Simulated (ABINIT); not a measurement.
# Penn's one-gap model for the electronic dielectric constant of K₂S

The electronic dielectric constant of an insulator sets its refractive index below the absorption edge and the fast part of the screening around a charged defect. For K₂S, a discharge product in potassium–sulfur cells, we ask what Penn's model gives when its single gap is read from the strongest absorption peak, and which gap would reproduce a full sum over transitions.

## From the spectrum to one oscillator

The starting point is the Kramers–Kronig relation

$$\varepsilon_1(\omega)=1+\frac{2}{\pi}\,\mathcal P\!\int_0^\infty\frac{\omega'\varepsilon_2(\omega')}{\omega'^2-\omega^2}\,d\omega' .$$

At zero frequency it becomes

$$\varepsilon_1(0)=1+\frac{2}{\pi}\int_0^\infty\frac{\varepsilon_2(\omega)}{\omega}\,d\omega .$$

Far above all transitions the electrons respond as free ones, $\varepsilon_1\to1-\omega_p^2/\omega^2$. Comparing the terms in $1/\omega^2$ gives the f-sum rule,

$$\int_0^\infty\omega\,\varepsilon_2(\omega)\,d\omega=\frac{\pi}{2}\,\omega_p^2 .$$

The first approximation puts all the strength at one energy $E_P$: $\varepsilon_2=C\,\delta(\omega-E_P/\hbar)$. The sum rule fixes $C=\pi\hbar\omega_p^2/2E_P$, and the zero-frequency relation then yields

$$\varepsilon=1+\left(\frac{\hbar\omega_p}{E_P}\right)^2 .$$

## Penn's correction factor

Penn's model replaces the Brillouin zone by a sphere of radius $k_F$. Each plane wave $\mathbf k$ inside it is coupled, with matrix element $E_P/2$, to the wave $\mathbf k-2k_F\hat{\mathbf k}$. With $u=1-k/k_F$ the free energies of the pair differ by $4E_Fu$, so the two mixed states are separated by

$$W=\sqrt{E_P^2+(4E_Fu)^2}.$$

The momenta of the two waves differ by $2\hbar k_F$. Mixing them gives a matrix element $\hbar k_FE_P/W$ between the two states, directed along $\hat{\mathbf k}$. Second-order perturbation theory, summed over occupied states and both spins, reads

$$\varepsilon-1=8\pi\,\frac{e^2}{4\pi\varepsilon_0}\,\frac{\hbar^2}{m_0^2}\,\frac1V\sum_{\mathbf k}\frac{|p_x|^2}{W^3}.$$

The average over directions gives $|p_x|^2=|p|^2/3$, and the sum over states becomes $3n\int_0^1(1-u)^2du$. With $\hbar^2k_F^2=2m_0E_F$, $x=E_P/4E_F$ and $t=u/x$,

$$\varepsilon-1=\left(\frac{\hbar\omega_p}{E_P}\right)^2\int_0^{1/x}\frac{(1-xt)^2}{(1+t^2)^{5/2}}\,dt .$$

Penn's factor follows if the weight $(1+t^2)^{-5/2}$ is replaced by a box of height one that ends at $t=1$:

$$A=\int_0^1(1-xt)^2dt=1-x+\frac{x^2}{3}.$$

The box is too generous. For small $x$ the upper limit may be moved to infinity, and the integrals over the true weight times $1$, $t$ and $t^2$ are $2/3$, $1/3$ and $1/3$. The factor is then

$$\frac23\left(1-x+\frac{x^2}{2}\right).$$

We work the example with the usual $A$ and return to this difference afterwards.

## Numbers for K₂S

In this model the separation $W$ is stationary at the zone boundary, so pairs crowd at $W=E_P$ and $\varepsilon_2$ peaks there. This is the reason for setting $E_P$ equal to the computed peak energy $E_2$. The starting structures of one or more of the runs came from the Crystallography Open Database.

| quantity | symbol | value | unit | origin |
| --- | --- | --- | --- | --- |
| volume of the cell | $V$ | 100.9 | Å³ | from the cell |
| valence electrons in the cell: 2 K × 1 + 1 S × 6 | $N$ | 8 | – | counted from the periodic table |
| origin of the cell | $\text{cell}$ | measured (diffraction) | – | structure |
| k-point mesh of the calculation | $\mathbf{k}$ | 8×8×8 | – | setting of the run |
| Lorentzian broadening of the spectrum | $\eta$ | 0.05 | eV | setting of the run |
| photon energy of the highest peak of ε₂ | $E_2$ | 4.290 | eV | computed [1] |
| least direct gap | $E_{g}^{dir}$ | 2.597 | eV | computed [2] |
| electronic dielectric constant, sum over all computed transitions | $\varepsilon_\infty$ | 3.504 | – | computed [1] |

[1] Computed: ABINIT 10.8.3, DFT, PBE, plane waves with norm-conserving potentials (PseudoDojo), scalar-relativistic, independent-particle linear optical response without local fields.

[2] Computed: ABINIT 10.8.3, DFT, PBE, plane waves with norm-conserving potentials (PseudoDojo), scalar-relativistic, ground state, bands on a dense mesh and velocity matrix elements.

Constants: $\hbar^2/2m_0$ = 3.81 eV Å²; $e^2/4\pi\varepsilon_0$ = 14.4 eV Å.

The valence-electron density is

$$n=\frac NV=\frac{8}{100.9\ \text{Å}^3}=0.07929\ \text{Å}^{-3}.$$

The plasma energy follows from $(\hbar\omega_p)^2=8\pi n\,(e^2/4\pi\varepsilon_0)(\hbar^2/2m_0)$:

$$\hbar\omega_p=\sqrt{8\pi\times0.07929\times14.4\times3.81}\ \text{eV}=10.46\ \text{eV}.$$

The units under the root are Å⁻³ · eV Å · eV Å² = eV². The Fermi wavenumber and energy are

$$k_F=(3\pi^2n)^{1/3}=(3\pi^2\times0.07929)^{1/3}\ \text{Å}^{-1}=1.329\ \text{Å}^{-1},$$

$$E_F=\frac{\hbar^2k_F^2}{2m_0}=3.81\times1.329^2\ \text{eV}=6.729\ \text{eV}.$$

With the gap at the peak,

$$x=\frac{E_2}{4E_F}=\frac{4.290}{4\times6.729}=0.1594,$$

$$A=1-0.1594+\frac{0.1594^2}{3}=0.8491.$$

The single oscillator and Penn's model then give

$$\varepsilon_{1\mathrm{osc}}=1+\left(\frac{10.46}{4.290}\right)^2=6.945,$$

$$\varepsilon_{\mathrm{Penn}}=1+0.8491\left(\frac{10.46}{4.290}\right)^2=6.048.$$

## The gap that reproduces the full sum

Inverting the one-oscillator formula with the computed $\varepsilon_\infty$ gives

$$E_P=\frac{\hbar\omega_p}{\sqrt{\varepsilon_\infty-1}}=\frac{10.46}{\sqrt{3.504-1}}\ \text{eV}=6.610\ \text{eV}.$$

This value belongs to $A=1$. If Penn's factor is kept, the gap must be multiplied by $\sqrt A$, with $A$ taken at the new gap. There $A$ is about 0.8 and its root about 0.9, so the Penn gap proper is roughly 5.9 eV.

The one-oscillator gap is far above the absorption edge:

$$\frac{E_P}{E_g^{dir}}=\frac{6.610}{2.597}=2.55.$$

Using the least direct gap in the one-oscillator formula would therefore make $\varepsilon-1$ more than six times too large.

| quantity | by hand | reference | unit | hand value less reference |
| --- | --- | --- | --- | --- |
| dielectric constant by Penn's model, against the program's sum over transitions (independent particles, no local fields) | 6.048 | 3.504 (a) | – | +2.54 (+73 %) |
| average gap against the position of the highest ε₂ peak | 6.610 | 4.290 (a) | eV | +2.32 (+54 %) |

(a) Full calculation, as in [1].

## Why the estimate is too high

The reference is a PBE sum over independent-particle transitions without local fields, not a measurement. Penn's estimate exceeds it by 2.54, or 73 %. The peak energy comes from the same band structure, so the error of PBE in the gap does not explain the miss; the one-gap form of the spectrum is what is being tested.

The largest identified cause is shown by the derivation. The true weight in place of the box lowers the factor from about 0.85 to about 0.57 and the estimate to about 4.4, which removes roughly two thirds of the excess. The gap needed to match the reference then falls to about 4.9 eV.

A second cause can be argued. Two of the eight electrons counted in $N$ are deep sulfur s electrons, which respond little at low frequency. Leaving them out altogether would lower $\varepsilon-1$ by roughly a quarter, or 0.8 to 0.9 on the reduced estimate. The outermost p shell of potassium, absent from $N$, also responds and acts the other way.

The peak position is itself uncertain by some tenths of an eV, because a finite mesh with narrow broadening makes $\varepsilon_2$ spiky. Since $\varepsilon-1$ varies nearly as $E_P^{-2}$, a shift of 0.3 eV changes it by about 15 %. That matters for the remainder, but it cannot bridge the 1.6 eV between the peak and the Penn gap of 5.9 eV.

The two reductions together are about as large as the miss, before the potassium shell is counted against them. That does not make K₂S a nearly-free-electron solid. It is strongly ionic, with narrow sulfur p bands, and a spherical zone boundary describes it poorly. For this compound the peak rule gives an upper-side guess, and the fitted gap is an effective energy rather than a strict mean of the spectrum.

## Range of validity

- **Frequency:** The formula describes light well below the gap and well above the lattice vibrations. Near the gap the full $\varepsilon_2(\omega)$ is needed; below the vibrations the ions add their own response, which is considerable in an ionic crystal.
- **Temperature:** The thermal energy must be small against the gap. Ordinary heating acts through expansion, which lowers $n$, and through the shift of the transitions.
- **Size:** The crystal must be many lattice spacings across. In smaller clusters, discrete levels and surface fields take over.
- **Doping:** Free carriers must be few. Otherwise a Drude term is added, and it dominates at low frequency.
- **Coupling:** The model suits broad bands with $x$ well below one. For tightly bound electrons, a description by ionic polarizabilities with local fields is the better start; where electron–hole attraction reshapes the spectrum, the Bethe–Salpeter equation replaces independent transitions.

Measured cost of this study's runs, whether or not they are used above (ABINIT, PBE, K2S, 3 atoms, k-mesh 8×8×8, cutoff 70 Ry), on shared hosts:

| run | hardware | wall time |
| --- | --- | --- |
| SCF | 4 MPI ranks of Intel Xeon 6975P-C (Granite Rapids) | 96 s |
| optical spectrum | 4 threads of Intel Xeon 6975P-C (Granite Rapids) | 0.78 s |

Each time is that of one step. Some steps read the files of earlier runs, which need not all be listed here.
